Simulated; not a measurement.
**Charge state 0 of O_i (8-fold void) in Li2O (Fm-3m)**

Aim: the structure, spin and electronic states of O_i (8-fold void) in Li2O (Fm-3m) with charge 0. The model is a cell of 81 host atoms with 1 O put in.

Calculated with an electronic-structure code; plane-wave PAW DFT, PBEsol; relaxation and single points of a defect supercell.

## (1) Starting point

The cell holds 82 atoms: 54 Li and 28 O. Its edges and angles: a = 9.712 Å, b = 9.712 Å, c = 9.712 Å, α = 60.0°, β = 60.0°, γ = 60.0°. It derives from Li2O (space group Fm-3m). Nearest the centre at fractional (0.167, 0.833, 0.833): O82 at 0.00 Å, Li16 at 1.98 Å, Li53 at 1.98 Å, Li22 at 1.98 Å, Li26 at 1.98 Å, Li20 at 1.98 Å, Li79 at 1.98 Å, Li8 at 1.98 Å.

Screening for the image-charge correction: ε∞ = 2.94, ε0 = 7.44, from a response run on this crystal (DFPT, PBEsol) at that run's own cell.

The cell's shortest repeat is 9.7 Å.

Spin is on, and the cell's moment is fixed at 2 μB.

## (2) Relaxing the atoms, PBEsol

Random displacements of about 0.05 Å break the site symmetry at the start, so that the relaxation can reach a distorted minimum if there is one. Forces are taken at one point at (¼, ¼, ¼). The moment is locked at 2 μB to get this spin state; other moments, where tried, are runs of their own.

q0_M2.relax/input.yaml reads:

```yaml
crystal:
  lattice:
    - [0.0, 6.86718926, 6.86718926]
    - [6.86718926, 0.0, 6.86718926]
    - [6.86718926, 6.86718926, 0.0]
  atoms:
    - { symbol: Li, position: [0.25, 0.25, 0.25] }
    - { symbol: Li, position: [0.08333333, 0.08333333, 0.08333333] }
    - { symbol: O, position: [0.0, 0.0, 0.0] }
    - { symbol: Li, position: [0.25, 0.25, 0.58333333] }
    - { symbol: Li, position: [0.08333333, 0.08333333, 0.41666667] }
    - { symbol: O, position: [0.0, 0.0, 0.33333333] }
    - { symbol: Li, position: [0.25, 0.25, 0.91666667] }
    - { symbol: Li, position: [0.08333333, 0.08333333, 0.75] }
    - { symbol: O, position: [0.0, 0.0, 0.66666667] }
    - { symbol: Li, position: [0.25, 0.58333333, 0.25] }
    - { symbol: Li, position: [0.08333333, 0.41666667, 0.08333333] }
    - { symbol: O, position: [0.0, 0.33333333, 0.0] }
    - { symbol: Li, position: [0.25, 0.58333333, 0.58333333] }
    - { symbol: Li, position: [0.08333333, 0.41666667, 0.41666667] }
    - { symbol: O, position: [0.0, 0.33333333, 0.33333333] }
    - { symbol: Li, position: [0.25, 0.58333333, 0.91666667] }
    - { symbol: Li, position: [0.08333333, 0.41666667, 0.75] }
    - { symbol: O, position: [0.0, 0.33333333, 0.66666667] }
    - { symbol: Li, position: [0.25, 0.91666667, 0.25] }
    - { symbol: Li, position: [0.08333333, 0.75, 0.08333333] }
    - { symbol: O, position: [0.0, 0.66666667, 0.0] }
    - { symbol: Li, position: [0.25, 0.91666667, 0.58333333] }
    - { symbol: Li, position: [0.08333333, 0.75, 0.41666667] }
    - { symbol: O, position: [0.0, 0.66666667, 0.33333333] }
    - { symbol: Li, position: [0.25, 0.91666667, 0.91666667] }
    - { symbol: Li, position: [0.08333333, 0.75, 0.75] }
    - { symbol: O, position: [0.0, 0.66666667, 0.66666667] }
    - { symbol: Li, position: [0.58333333, 0.25, 0.25] }
    - { symbol: Li, position: [0.41666667, 0.08333333, 0.08333333] }
    - { symbol: O, position: [0.33333333, 0.0, 0.0] }
    - { symbol: Li, position: [0.58333333, 0.25, 0.58333333] }
    - { symbol: Li, position: [0.41666667, 0.08333333, 0.41666667] }
    - { symbol: O, position: [0.33333333, 0.0, 0.33333333] }
    - { symbol: Li, position: [0.58333333, 0.25, 0.91666667] }
    - { symbol: Li, position: [0.41666667, 0.08333333, 0.75] }
    - { symbol: O, position: [0.33333333, 0.0, 0.66666667] }
    - { symbol: Li, position: [0.58333333, 0.58333333, 0.25] }
    - { symbol: Li, position: [0.41666667, 0.41666667, 0.08333333] }
    - { symbol: O, position: [0.33333333, 0.33333333, 0.0] }
    - { symbol: Li, position: [0.58333333, 0.58333333, 0.58333333] }
    - { symbol: Li, position: [0.41666667, 0.41666667, 0.41666667] }
    - { symbol: O, position: [0.33333333, 0.33333333, 0.33333333] }
    - { symbol: Li, position: [0.58333333, 0.58333333, 0.91666667] }
    - { symbol: Li, position: [0.41666667, 0.41666667, 0.75] }
    - { symbol: O, position: [0.33333333, 0.33333333, 0.66666667] }
    - { symbol: Li, position: [0.58333333, 0.91666667, 0.25] }
    - { symbol: Li, position: [0.41666667, 0.75, 0.08333333] }
    - { symbol: O, position: [0.33333333, 0.66666667, 0.0] }
    - { symbol: Li, position: [0.58333333, 0.91666667, 0.58333333] }
    - { symbol: Li, position: [0.41666667, 0.75, 0.41666667] }
    - { symbol: O, position: [0.33333333, 0.66666667, 0.33333333] }
    - { symbol: Li, position: [0.58333333, 0.91666667, 0.91666667] }
    - { symbol: Li, position: [0.41666667, 0.75, 0.75] }
    - { symbol: O, position: [0.33333333, 0.66666667, 0.66666667] }
    - { symbol: Li, position: [0.91666667, 0.25, 0.25] }
    - { symbol: Li, position: [0.75, 0.08333333, 0.08333333] }
    - { symbol: O, position: [0.66666667, 0.0, 0.0] }
    - { symbol: Li, position: [0.91666667, 0.25, 0.58333333] }
    - { symbol: Li, position: [0.75, 0.08333333, 0.41666667] }
    - { symbol: O, position: [0.66666667, 0.0, 0.33333333] }
    - { symbol: Li, position: [0.91666667, 0.25, 0.91666667] }
    - { symbol: Li, position: [0.75, 0.08333333, 0.75] }
    - { symbol: O, position: [0.66666667, 0.0, 0.66666667] }
    - { symbol: Li, position: [0.91666667, 0.58333333, 0.25] }
    - { symbol: Li, position: [0.75, 0.41666667, 0.08333333] }
    - { symbol: O, position: [0.66666667, 0.33333333, 0.0] }
    - { symbol: Li, position: [0.91666667, 0.58333333, 0.58333333] }
    - { symbol: Li, position: [0.75, 0.41666667, 0.41666667] }
    - { symbol: O, position: [0.66666667, 0.33333333, 0.33333333] }
    - { symbol: Li, position: [0.91666667, 0.58333333, 0.91666667] }
    - { symbol: Li, position: [0.75, 0.41666667, 0.75] }
    - { symbol: O, position: [0.66666667, 0.33333333, 0.66666667] }
    - { symbol: Li, position: [0.91666667, 0.91666667, 0.25] }
    - { symbol: Li, position: [0.75, 0.75, 0.08333333] }
    - { symbol: O, position: [0.66666667, 0.66666667, 0.0] }
    - { symbol: Li, position: [0.91666667, 0.91666667, 0.58333333] }
    - { symbol: Li, position: [0.75, 0.75, 0.41666667] }
    - { symbol: O, position: [0.66666667, 0.66666667, 0.33333333] }
    - { symbol: Li, position: [0.91666667, 0.91666667, 0.91666667] }
    - { symbol: Li, position: [0.75, 0.75, 0.75] }
    - { symbol: O, position: [0.66666667, 0.66666667, 0.66666667] }
    - { symbol: O, position: [0.166667, 0.833333, 0.833333] }
  host:
    repeats: [3, 3, 3]
    atoms:
      - { symbol: Li, position: [0.75, 0.75, 0.75] }
      - { symbol: Li, position: [0.25, 0.25, 0.25] }
      - { symbol: O, position: [0.0, 0.0, 0.0] }
basis:
  ecutwfc: 420
  xc_grid: 2
hamiltonian:
  xc: pbesol
  pseudopotentials: { kind: paw, paw: { folder: soft_1 }, xc_functional: pbe }
kpoints:
  mp_grid: { grid: [1, 1, 1], shift: [0.25, 0.25, 0.25] }
magnetization:
  spin_polarized: true
  initial_magnetization: 2
  spin_locking: { lock_magnetization: hard }
scf:
  occupations: { method: fixed }
  max_iter: 60
output:
  forces: true
  charged_corrections:
    epsilon: 2.94
    static_epsilon: 7.44
    defect_position: [0.166667, 0.833333, 0.833333]
relax:
  f_tol: 0.02
  max_steps: 80
  random_displacement: { amplitude: 0.05, seed: 9351 }
checkpoint:
  write: "../q0_M2.relax.run"
  compress: false
  write_wavefunctions: true
  write_every: 100000
```

The run is started by

```console
> dft run input.yaml --threads 4 --pin off --max-ram 7536MiB --backend cpu --events-out ev --progress --plain --runs-dir out
```

Numbers of over 12 decimals in the logs are rounded to 6 here.

The program printed:

```text
[... repeated set-up lines and file paths are left out, and long positions are rounded to six places ...]
Engine: dft, aarch64-unknown-linux-gnu
Pseudopotentials: kind: paw
Pseudopotential: Li, paw, valence charge 3, recommended cutoff 420 eV (normal), soft_1/Li.paw
Pseudopotential: O, paw, valence charge 6, recommended cutoff 420 eV (normal), soft_1/O.paw
Functional definition: PBEsol
  exchange = pbesol_x
  correlation = pbesol_c
Crystal: 82 atoms, lattice volume = 647.690 Å³
Basis set: ecut = 420 eV, 12627 PW (Γ), exchange–correlation on 144×144×144 points (8 copies of the dense FFT grid, shifted against one another)
Bands: 248, of which v1, the nominal top of the filled ones, is band 165 counted from 1 (164 counted from 0)
Symmetry: 1 space group operations
k-points: 1
Non-local potential: Li, projectors of the file, l = 0: 3, l = 1: 2, l = 2: 1
Non-local potential: O, projectors of the file, l = 0: 2, l = 1: 2, l = 2: 1
PAW form: soft (Blöchl's): semilocal exchange-correlation on the pseudo side does not see the compensation charge
PAW frozen core: O, regenerated for the run's functional, and the local potential with it (the file was generated under x = pbe(κ = 0.804, μ = 0.219515), c = pbe(β = 0.066725))
PAW one-centre angular grid: Li, 110 points (default); XC on 64 Gauss nodes
PAW one-centre angular grid: O, 110 points (default); XC on 64 Gauss nodes
Initial density: superposition of atomic densities (chi_scale 0.1, normalization cell, long waves kept (reshape's long-wave potential 0.40 eV rms))
Starting moments: Σ|m| = 2 μB on 82 of 82 sites
Initial wavefunctions: pseudopotential atomic-orbital guess
Functional: x = pbesol(κ = 0.804, μ = 0.123457), c = pbesol(β = 0.046)
SCF iter   1: F=—  HF=-26740.362571 eV  |F-HF|=—  |Δ(HF+E_count)|=         —  Δρ=4.05e-2 (↑2.31e-2 ↓4.05e-2)  dr2=1.74e1  dr2_m=1.82e0  M=2.000 μB ∫|m|=2.030 μB  β_m=0.30  ethr=3.10e-3  ⟨swp⟩=4.0  Hψ=1520  notcnv=0  defer=150
preconditioner: auto → Resta (q_TF=auto, 2.438 Å⁻¹)  ε∞=3.0  [insulator: Δε(μ)=0.037 eV  Ē_g=15.486 eV  n_scr=168 (ndim 8)  ℏωp=21.7 eV  f_vac=0.000  ε∞_Penn≈3.0]
spin=Collinear: Resta preconditioning applied to the charge; magnetization (m = ρ↑ − ρ↓) channel mixes plain (no charge-response kernel on spin).
SCF iter   2: F=—  HF=-26739.319594 eV  |F-HF|=—  |Δ(HF+E_count)|=    1.04e0  Δρ=2.68e-2 (↑1.98e-2 ↓2.68e-2)  dr2=7.33e0  dr2_m=9.58e-1  M=2.000 μB ∫|m|=2.035 μB  β_m=0.47  ethr=3.10e-3  ⟨swp⟩=2.5  Hψ=714  notcnv=0  defer=161
SCF iter   3: F=—  HF=-26740.789809 eV  |F-HF|=—  |Δ(HF+E_count)|=    1.47e0  Δρ=2.20e-2 (↑1.12e-2 ↓2.20e-2)  dr2=4.33e0  dr2_m=5.53e-1  M=2.000 μB ∫|m|=2.092 μB  β_m=0.50  ethr=2.22e-3  ⟨swp⟩=2.0  Hψ=631  notcnv=0  defer=160
SCF iter   4: F=—  HF=-26740.974713 eV  |F-HF|=—  |Δ(HF+E_count)|=   1.85e-1  Δρ=1.18e-2 (↑4.76e-3 ↓1.18e-2)  dr2=1.43e0  dr2_m=1.30e-1  M=2.000 μB ∫|m|=2.116 μB  β_m=0.45  ethr=1.31e-3  ⟨swp⟩=2.0  Hψ=627  notcnv=0  defer=161
SCF iter   5: F=—  HF=-26740.862285 eV  |F-HF|=—  |Δ(HF+E_count)|=   1.12e-1  Δρ=1.17e-2 (↑1.40e-3 ↓1.17e-2)  dr2=5.09e-1  dr2_m=1.95e-1  M=2.000 μB ∫|m|=2.144 μB  β_m=0.43  ethr=4.32e-4  ⟨swp⟩=2.5  Hψ=548  notcnv=0  defer=161
SCF iter   6: F=—  HF=-26740.874094 eV  |F-HF|=—  |Δ(HF+E_count)|=   1.18e-2  Δρ=7.26e-3 (↑1.03e-3 ↓7.26e-3)  dr2=1.63e-1  dr2_m=7.77e-2  M=2.000 μB ∫|m|=2.143 μB  β_m=0.72  ethr=1.54e-4  ⟨swp⟩=2.0  Hψ=429  notcnv=0  defer=156
SCF iter   7: F=—  HF=-26740.913147 eV  |F-HF|=—  |Δ(HF+E_count)|=   3.91e-2  Δρ=4.06e-3 (↑1.39e-3 ↓4.06e-3)  dr2=1.04e-1  dr2_m=1.91e-2  M=2.000 μB ∫|m|=2.147 μB  β_m=0.63  ethr=4.93e-5  ⟨swp⟩=2.0  Hψ=539  notcnv=0  defer=162
SCF iter   8: F=—  HF=-26740.907952 eV  |F-HF|=—  |Δ(HF+E_count)|=   5.19e-3  Δρ=2.73e-3 (↑4.28e-4 ↓2.73e-3)  dr2=3.31e-2  dr2_m=1.10e-2  M=2.000 μB ∫|m|=2.150 μB  β_m=0.53  ethr=3.15e-5  ⟨swp⟩=2.0  Hψ=652  notcnv=0  defer=162
SCF iter   9: F=—  HF=-26740.907086 eV  |F-HF|=—  |Δ(HF+E_count)|=   8.66e-4  Δρ=2.07e-3 (↑1.69e-4 ↓2.07e-3)  dr2=1.80e-2  dr2_m=6.42e-3  M=2.000 μB ∫|m|=2.150 μB  β_m=0.66  ethr=1.00e-5  ⟨swp⟩=2.0  Hψ=477  notcnv=0  defer=162
SCF iter  10: F=—  HF=-26740.906298 eV  |F-HF|=—  |Δ(HF+E_count)|=   7.88e-4  Δρ=1.09e-3 (↑1.17e-4 ↓1.09e-3)  dr2=4.04e-3  dr2_m=1.73e-3  M=2.000 μB ∫|m|=2.151 μB  β_m=0.71  ethr=5.45e-6  ⟨swp⟩=2.0  Hψ=455  notcnv=0  defer=158
SCF iter  11: F=—  HF=-26740.907124 eV  |F-HF|=—  |Δ(HF+E_count)|=   8.27e-4  Δρ=3.79e-4 (↑6.80e-5 ↓3.79e-4)  dr2=4.81e-4  dr2_m=2.10e-4  M=2.000 μB ∫|m|=2.150 μB  β_m=0.85  ethr=1.22e-6  ⟨swp⟩=2.0  Hψ=612  notcnv=0  defer=156
SCF iter  12: F=—  HF=-26740.907204 eV  |F-HF|=—  |Δ(HF+E_count)|=   7.98e-5  Δρ=2.00e-4 (↑8.94e-5 ↓2.00e-4)  dr2=3.66e-4  dr2_m=3.93e-5  M=2.000 μB ∫|m|=2.150 μB  β_m=0.76  ethr=1.46e-7  ⟨swp⟩=2.0  Hψ=564  notcnv=0  defer=156
SCF iter  13: F=—  HF=-26740.907151 eV  |F-HF|=—  |Δ(HF+E_count)|=   5.32e-5  Δρ=1.54e-4 (↑3.88e-5 ↓1.54e-4)  dr2=8.30e-5  dr2_m=2.84e-5  M=2.000 μB ∫|m|=2.150 μB  β_m=0.60  ethr=1.11e-7  ⟨swp⟩=2.0  Hψ=563  notcnv=0  defer=156
SCF iter  14: F=—  HF=-26740.907154 eV  |F-HF|=—  |Δ(HF+E_count)|=   3.11e-6  Δρ=2.55e-5 (↑8.02e-6 ↓2.55e-5)  dr2=3.95e-6  dr2_m=9.80e-7  M=2.000 μB ∫|m|=2.150 μB  β_m=0.63  ethr=3.03e-9  ⟨swp⟩=1.5  Hψ=1149  notcnv=0
SCF iter  15: F=-26740.907153 eV  HF=-26740.907154 eV  |F-HF|=4.03e-7  |Δ(HF+E_count)|=   7.26e-8  Δρ=1.23e-5 (↑3.56e-6 ↓1.23e-5)  dr2=7.88e-7  dr2_m=2.35e-7  M=2.000 μB ∫|m|=2.150 μB  ethr=1.20e-9  ⟨swp⟩=3.0  Hψ=996  notcnv=0
SCF 1 converged in 15 iterations: F = -26740.907153 eV  dr2 = 7.88e-7
  greatest PAW one-centre occupation: 1.000 electrons in one spin orbital (limit 2), on the Li atom at site 52 (counted from 0), in its partial waves of l = 0
relax step   1: F+E_penalty+E_count = -26740.90715343 eV  Δ(F+E_penalty+E_count) = +0.000e0 eV  max|allowed force component| = 2.179e0 eV/Å  Δτ_max = 0.0000 Å  (15 SCF iters, dr2 threshold 1.00e-5 eV, accepted)
[... the SCF cycles and remarks between the steps are left out from here to the last step ...]
relax step   2: F+E_penalty+E_count = -26741.95822135 eV  Δ(F+E_penalty+E_count) = -1.051e0 eV  max|allowed force component| = 1.130e0 eV/Å  Δτ_max = 0.0963 Å  (7 SCF iters, dr2 threshold 1.00e-4 eV, accepted)
relax step   3: F+E_penalty+E_count = -26742.12885741 eV  Δ(F+E_penalty+E_count) = -1.706e-1 eV  max|allowed force component| = 1.190e0 eV/Å  Δτ_max = 0.2000 Å  (9 SCF iters, dr2 threshold 7.98e-5 eV, accepted)
relax step   4: F+E_penalty+E_count = -26742.46950349 eV  Δ(F+E_penalty+E_count) = -3.406e-1 eV  max|allowed force component| = 1.542e-1 eV/Å  Δτ_max = 0.1992 Å  (9 SCF iters, dr2 threshold 1.00e-4 eV, accepted)
relax step   5: F+E_penalty+E_count = -26742.29667489 eV  Δ(F+E_penalty+E_count) = +1.728e-1 eV  max|allowed force component| = 3.583e-1 eV/Å  Δτ_max = 0.1238 Å  (11 SCF iters, dr2 threshold 1.49e-6 eV, rejected (line search))
relax step   6: F+E_penalty+E_count = -26742.48025669 eV  Δ(F+E_penalty+E_count) = -1.075e-2 eV  max|allowed force component| = 9.967e-2 eV/Å  Δτ_max = 0.0619 Å  (14 SCF iters, accepted)
relax step   7: F+E_penalty+E_count = -26742.49612601 eV  Δ(F+E_penalty+E_count) = -1.587e-2 eV  max|allowed force component| = 7.324e-2 eV/Å  Δτ_max = 0.0512 Å  (10 SCF iters, dr2 threshold 6.21e-7 eV, accepted)
relax step   8: F+E_penalty+E_count = -26742.41220344 eV  Δ(F+E_penalty+E_count) = +8.392e-2 eV  max|allowed force component| = 4.095e-1 eV/Å  Δτ_max = 0.0901 Å  (9 SCF iters, dr2 threshold 2.24e-6 eV, rejected (line search))
relax step   9: F+E_penalty+E_count = -26742.50373633 eV  Δ(F+E_penalty+E_count) = -7.610e-3 eV  max|allowed force component| = 6.431e-2 eV/Å  Δτ_max = 0.0176 Å  (14 SCF iters, accepted)
relax step  10: F+E_penalty+E_count = -26742.50791489 eV  Δ(F+E_penalty+E_count) = -4.179e-3 eV  max|allowed force component| = 9.067e-2 eV/Å  Δτ_max = 0.0365 Å  (8 SCF iters, dr2 threshold 2.23e-6 eV, accepted)
relax step  11: F+E_penalty+E_count = -26742.50919529 eV  Δ(F+E_penalty+E_count) = -1.280e-3 eV  max|allowed force component| = 5.672e-2 eV/Å  Δτ_max = 0.0222 Å  (6 SCF iters, dr2 threshold 6.34e-6 eV, accepted)
relax step  12: F+E_penalty+E_count = -26742.51254707 eV  Δ(F+E_penalty+E_count) = -3.352e-3 eV  max|allowed force component| = 1.183e-2 eV/Å  Δτ_max = 0.0118 Å  (6 SCF iters, dr2 threshold 1.26e-6 eV, accepted)
iter 1 solved again at ethr=3.14e-10 eV; its pass at ethr=3.10e-3 eV (dr2=1.04e-6 eV) is discarded
SCF iter   1: F=—  HF=-26742.512548 eV  |F-HF|=—  |Δ(HF+E_count)|=         —  Δρ=8.47e-6 (↑6.33e-6 ↓8.47e-6)  dr2=1.04e-6  dr2_m=3.83e-8  M=2.000 μB ∫|m|=2.172 μB  β_m=0.30  ethr=3.14e-10  ⟨swp⟩=1.0  Hψ=1132  notcnv=0  defer=156
SCF iter   2: F=—  HF=-26742.512548 eV  |F-HF|=—  |Δ(HF+E_count)|=   9.72e-8  Δρ=3.73e-6 (↑3.17e-6 ↓3.73e-6)  dr2=1.93e-7  dr2_m=1.00e-8  M=2.000 μB ∫|m|=2.172 μB  β_m=0.36  ethr=3.14e-10  ⟨swp⟩=2.0  Hψ=562  notcnv=0  defer=156
SCF iter   3: F=-26742.512548 eV  HF=-26742.512548 eV  |F-HF|=1.86e-8  |Δ(HF+E_count)|=   3.75e-8  Δρ=2.24e-6 (↑1.93e-6 ↓2.24e-6)  dr2=7.74e-8  dr2_m=4.07e-9  M=2.000 μB ∫|m|=2.172 μB  ethr=3.03e-11  ⟨swp⟩=3.0  Hψ=1000  notcnv=0
SCF 13 converged in 3 iterations: F = -26742.512548 eV  dr2 = 7.74e-8
relax step  13: F+E_penalty+E_count = -26742.51254762 eV  Δ(F+E_penalty+E_count) = -5.474e-7 eV  max|allowed force component| = 1.175e-2 eV/Å  Δτ_max = 0.0000 Å  (3 SCF iters, accepted)
NSCF: frozen V_eff on 1 k-points
the band table was solved once a step of the walk had ended and its energy, with any forces and stress, was formed, with the checks that follow a solve (2424 applications of the Hamiltonian). They found nothing against the state; [...]
SCF converged after 3 iterations
Magnetization: 2.0000 μB (166.0000 up, 164.0000 down)
Absolute magnetization: 2.1692 μB (∫|ρ↑−ρ↓|, with the PAW one-centre terms)
Spin contamination: 0.0060 ħ² per cell (⟨S²⟩ above its minimum at these occupations)
Per-site moments (μB) at R_I (Å): [(5.7751398645007665e-6, 0.814608), (0.000183249, 0.779061), (0.010018, 0.775232), [... 79 left out ...]
Free energy (F): -26742.512548 eV
Harris-Foulkes:  -26742.512548 eV  (|F-HF|=1.86e-8)
Internal energy: -26742.512548 eV  (E = F + TS)
E sigma→0 (E₀):  -26742.512548 eV
Fermi energy:    3.683283 (↑ 3.442132, ↓ 3.683283) eV
--- Per-component energies (eV) ---
  E_band       = -4597.969115
  E_kinetic    = 5699.211686
  E_local      = -15801.766505  (includes V_loc(G=0)·N_el)
  E_nonlocal   = 443.808333
  E_hartree    = 5202.871371
  E_xc         = -2514.396312
  E_vxc        = -3236.849054  (∫ρ·V_xc dr)
  E_paw        = -5621.042220  (= ΣΔE_a)
  E_vpaw       = -2108.153804  (= ΣTr[D̂ρ^β])
  E_aug_tail   = 0.037678  (compensation charges beyond the density's cutoff)
  E_ewald      = -14152.224642
  E_core_change = 0.988062  (= ΣΔE_core)
  E_smearing   = -0.000000  (= −TS)
  E_closure    = 0.000000  (closes the sum)
  Σ components = -26742.512548   (vs F -26742.512548, Δ=0.00e0)
--- Forces (eV/Å), atoms counted from 1 ---
  atom   1  Li     0.00183832     0.00048077    -0.00056678
  atom   2  Li     0.00091073    -0.00076674    -0.00210335
  [... 5 atoms left out ...]
  atom   8  Li    -0.00386630    -0.00200342    -0.00345191
  [... 7 atoms left out ...]
  atom  16  Li     0.00361323     0.00177120     0.00395700
  [... 3 atoms left out ...]
  atom  20  Li    -0.00064394    -0.00196427    -0.00001758
  [... 1 atom left out ...]
  atom  22  Li     0.00078798     0.00184573     0.00088189
  [... 2 atoms left out ...]
  atom  25  Li    -0.00053576     0.00255441    -0.00251463
  atom  26  Li     0.00049110    -0.00239905     0.00132283
  [... 26 atoms left out ...]
  atom  53  Li    -0.00040079    -0.00200175    -0.00095421
  atom  54  O     -0.01174731    -0.00171064    -0.00809020
  [... 24 atoms left out ...]
  atom  79  Li     0.00121828     0.00219537     0.00053106
  [... 2 atoms left out ...]
  atom  82  O      0.00230555     0.00004004     0.00001545
  max |Σ_I F_I| component: 3.81e-5 eV/Å
--- Band table (eV) ---
  k-point 0 ↑: bands = ["-39.2750", "-39.2167", "-39.1876", "-39.1868", [... 240 left out ...] "16.4074", "16.4515", "16.4913", "16.5363"]
  k-point 0 ↓: bands = ["-39.2796", "-39.2221", "-39.1926", "-39.1918", [... 240 left out ...] "16.4158", "16.4626", "16.5155", "16.5717"]
--- Relaxed structure (13 steps of the walk, 11 accepted, 0 SCFs on fresh bases) ---
  F+E_penalty+E_count = -26742.51254762 eV   max|allowed force component| = 1.175e-2 eV/Å
  atoms:
    - { symbol: Li, position: [0.249538, 0.249821, 0.250309] }
    - { symbol: Li, position: [0.079129, 0.087057, 0.087533] }
    [... 5 atoms left out ...]
    - { symbol: Li, position: [0.080109, 0.081706, 0.757771] }
    [... 7 atoms left out ...]
    - { symbol: Li, position: [0.252662, 0.584821, 0.909740] }
    [... 3 atoms left out ...]
    - { symbol: Li, position: [0.080155, 0.757223, 0.082127] }
    [... 1 atom left out ...]
    - { symbol: Li, position: [0.252622, 0.909313, 0.585363] }
    [... 2 atoms left out ...]
    - { symbol: Li, position: [0.241967, 0.918676, 0.919029] }
    - { symbol: Li, position: [0.090841, 0.747874, 0.748422] }
    [... 26 atoms left out ...]
    - { symbol: Li, position: [0.416492, 0.746560, 0.747098] }
    - { symbol: O, position: [0.351369, 0.649334, 0.649764] }
    [... 24 atoms left out ...]
    - { symbol: Li, position: [0.916317, 0.919962, 0.920350] }
    [... 2 atoms left out ...]
    - { symbol: O, position: [0.166412, 0.833242, 0.833749] }
```

It took 2.9 min on 4 threads of Arm Neoverse V2, shared host; peak memory 2 GiB; 11 min of CPU time.

[end of part 1 of 2]

[Logs are printed without paths, hosts, clocks, repeated set-up lines and the standing remarks that a program may print on its own settings, such as how far it seeks lower states.]

[Hosts, paths, dates, database ids (printed as entryN), source tags and the programs' standing remarks are cut or masked in the printed files.]

[A defect's name tells the site on which it was built; relaxed atoms can leave that site.]

[For some hosts the program warned that the k-mesh of the response run may be too coarse for force constants and the static dielectric constant; such warnings are not shown here.]
